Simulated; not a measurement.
# Screening in ZnCu2SnS4 (I-4), part 2 of 2

How strongly does ZnCu2SnS4 (I-4) screen? Routes: perturbation theory, a sum over states and the RPA step of G0W0.

Linear response on PBE, plane waves, PAW. Known limits of the many-body steps: not at the basis limit; mesh may overstate the screening; d shell near the gap, gap tends to lie low; no spin-orbit coupling; coarse k mesh.

So far. Step 2 (Response to a homogeneous field): One over ε∞ averages 0.10, well under the quarter of exact exchange in PBE0, which by this rule of thumb may open the gap too far. Step 3 (Independent-particle spectrum): The sum gives ε∞ = 11.07 and 11.32 without local fields.

In doubt: one-shot GW on d or f shells is unsure (step 4), so the values of those runs are not to be relied on.

## (3) Independent-particle spectrum (continued)

Level of this step: independent-particle optics on PBE, plane waves, PAW; PAW set soft_1.

Independent particles, no local fields, Gaussian width 0.2 eV. The ε₁ by photon energy:

```
photon energy (eV)    xx=yy       zz
                 0     11.0     11.3
                 1     10.9     10.4
                 2     6.31     7.00
                 3     8.74     8.19
                 4     8.08     7.05
                 5     4.48     4.06
                 6     3.98     6.01
                 7   -0.250    -1.54
                 8    -1.26   -0.886
                 9    -2.02    -2.22
                10    -1.97    -2.12
                11    -1.69    -1.66
                12    -1.13    -1.22
                13   -0.848   -0.752
                14   -0.657   -0.709
                15   -0.362   -0.379
                16   -0.221   -0.263
                17  -0.0683  -0.0538
                18   0.0221   0.0128
                19    0.125    0.143
                20    0.201    0.219
                21    0.305    0.285
                22    0.385    0.381
                23    0.466    0.467
                24    0.520    0.517
                25    0.601    0.607
```

## (4) RPA screening from the G0W0 run

G0W0 replaces the xc potential by the self-energy, built once from these orbitals. Only a window of levels is corrected, while the sums run over the empty bands that the input names. This step takes PAW set soft_1 files.

This step: G0W0 on PBE, plane waves, PAW; PAW set soft_1.

The input, input.yaml:

```yaml
crystal:
  lattice:
    - [-2.7171, 2.7171, 5.4248]
    - [2.7171, -2.7171, 5.4248]
    - [2.7171, 2.7171, -5.4248]
  atoms:
    - { symbol: Zn, position: [0.25, 0.75, 0.5] }
    - { symbol: Cu, position: [0.0, 0.0, 0.0] }
    - { symbol: Cu, position: [0.75, 0.25, 0.5] }
    - { symbol: Sn, position: [0.5, 0.5, 0.0] }
    - { symbol: S, position: [0.37161, 0.88441, 0.9996] }
    - { symbol: S, position: [0.11559, 0.11519, 0.4872] }
    - { symbol: S, position: [0.88481, 0.37201, 0.0004] }
    - { symbol: S, position: [0.62799, 0.62839, 0.5128] }
kpoints:
  mp_grid: { grid: [4, 4, 4] }
hamiltonian:
  xc: pbe
  pseudopotentials: { kind: paw, paw: { folder: soft_1 } }
scf:
  occupations: { method: fixed }
gw:
  n_empty_bands: 952
  ecut_chi: 190.0
  qp_bands: [v2, c2]
  qp_kpoints: band_edges
  screening: { model: contour_deformation }
```

The run is started by

```
dft run input.yaml --threads 3 --pin off --max-ram 92160MiB --backend cuda --events-out ev --progress --plain --runs-dir out --devices 1 --max-vram 13GiB
```

Numbers of over 12 decimals in the logs are rounded to 6 here.

What it wrote:

```text
GPUs: using 1 of 1 available (devices: 1).
[...]
GPU FFT provider: cuFFT
GPU libraries: cuBLAS 13.8.2, cuFFT 12.4.0, cuSOLVER 12.3.4
Crystal: 8 atoms, lattice volume = 160.197 Å³
Basis set: ecut = 420 eV, 3083 PW (Γ)
Bands: 53, of which v1, the nominal top of the filled ones, is band 44 counted from 1 (43 counted from 0)
Symmetry: 4 space group operations
[...]
k-points: 14 of 64 (time reversal used)
[...]
11    43      7.3167   -36.5233     6.4213   -29.8146  0.6125     7.0062     7.0293  root ?
[...]
13    43      7.2073   -37.1599     6.7375   -30.1460  0.6054     6.9107     6.9309  root
    13    44      7.2073   -37.1599     6.7375   -30.1460  0.6054     6.9107     6.9309  root
    13    45      9.5204   -16.6078    -2.9795   -19.7136  0.6759     9.6494     9.6468  root
    13    46     10.0822   -11.2863    -3.2495   -14.5191  0.7055    10.0656    10.0655  root
[key lines of the parts left out:]
SCF converged after 12 iterations
Free energy (F): -26205.554522 eV
Fermi energy:    8.018867 eV
```

Elapsed: 5.4 min, on 1 × NVIDIA H100 80GB HBM3 (shared by 6 runs) with 3 threads of AMD EPYC 7R13 (Zen 3), shared host; peak memory 4.7 GiB.

Numbers from this step:

| Item | Value |
| --- | --- |
| bands summed | 996 |
| RPA ε∞ on this mesh (eigenvalues) | 28.56, 28.56, 48.15 |
| plane waves in the screening matrix | 977 |
| G0W0 gap on the mesh | 0.6317 eV |
| k of the valence top | 0, 0, 0 |
| k of the conduction bottom | 0, 0, 0 |
| starting gap on the mesh | 0.2870 eV |
| least direct G0W0 gap on the computed points | 0.6317 eV |

The gap on the mesh goes from 0.29 eV to 0.63 eV, a correction of +0.34 eV. Between the two edge states, bare exchange in place of the xc potential would open the gap by 9.07 eV, and correlation takes back 8.73 eV.

Mean over the mesh in bins of 0.25 1/Å. The static inverse dielectric function, diagonal by length of q+G:

```
length of q+G (Å⁻¹)  static inverse dielectric function, diagonal
               0.32                                         0.147
               0.51                                         0.196
               1.00                                         0.332
               1.25                                         0.406
               1.51                                         0.481
               1.76                                         0.549
               2.26                                         0.669
               2.50                                         0.715
               2.74                                         0.755
               3.25                                         0.823
               3.50                                         0.851
               3.76                                         0.875
               4.01                                         0.896
               4.50                                         0.927
               4.75                                         0.939
               5.00                                         0.949
               5.51                                         0.965
               5.75                                         0.970
               6.00                                         0.975
               6.25                                         0.979
               6.75                                         0.986
               6.97                                         0.988
```

## (5) The values together

Times are wall times on 1 × NVIDIA H100 80GB HBM3 (shared by 6 runs) with 3 threads of AMD EPYC 7R13 (Zen 3), shared host, good to a factor of about two.

```csv
method,mesh,"ε∞, low",middle,high,mean,time
perturbation theory (local fields and xc kernel),6×6×6 (response on 1200 points),10.36,10.36,10.60,10.44,5.5 min
sum over states (no local fields),6×6×6,11.07,11.07,11.32,11.16,2.6 min
"RPA with local fields, on the GW mesh",4×4×4,28.56,28.56,48.15,35.09,5.4 min
```

## (6) Summary of results

```json
{
 "perturbation theory (local fields and xc kernel)": "10.36, 10.36, 10.60",
 "sum over states (no local fields)": "11.07, 11.07, 11.32",
 "RPA with local fields, on the GW mesh": "28.56, 28.56, 48.15"
}
```

**Reading.** Mean Born effective charge: Zn1 2.09, Cu2 0.90, Cu3 0.92, Sn4 3.17, S5 -1.77 e. The most distinct maxima of the ε₂ (xx=yy) lie at 1.7, 4.4 and 6.6 eV, the highest at 6.6 eV. The loss function (xx=yy) has its highest peak at 19.5 eV. The sum without local fields gives 11.16 in the mean against 10.44 by perturbation theory; local fields lower ε∞ and the xc kernel gives part of it back, though the sum also carries the error of its own mesh. The RPA values on the 4×4×4 mesh average 3.36 times those of perturbation theory (means 35.09 and 10.44, which can hide unlike anisotropies). Without the xc kernel RPA should lie a little lower; it lies higher here. Perturbation theory sums its response on a denser mesh of its own, so the coarser sum of the GW run is the likely cause. PBE usually puts the gap too low, which tends to raise ε∞. Ions are clamped, so the lattice part of the static constant is not in these numbers.

[Paths, hosts, dates, memory and timing lines, banners, echoed tables and standing remarks are left out of the program output.]

[Logs are printed without paths, hosts, clocks, repeated set-up lines and the standing remarks that a program may print on its own settings, such as how far it seeks lower states.]

[Runs of the session that timed out or met a known fault of the program may be left out.]

[Cells called generated may have been cut or substituted from an entry of the Crystallography Open Database or the Materials Project.]

[Hosts, paths, dates, database ids (printed as entryN), source tags and the programs' standing remarks are cut or masked in the printed files.]
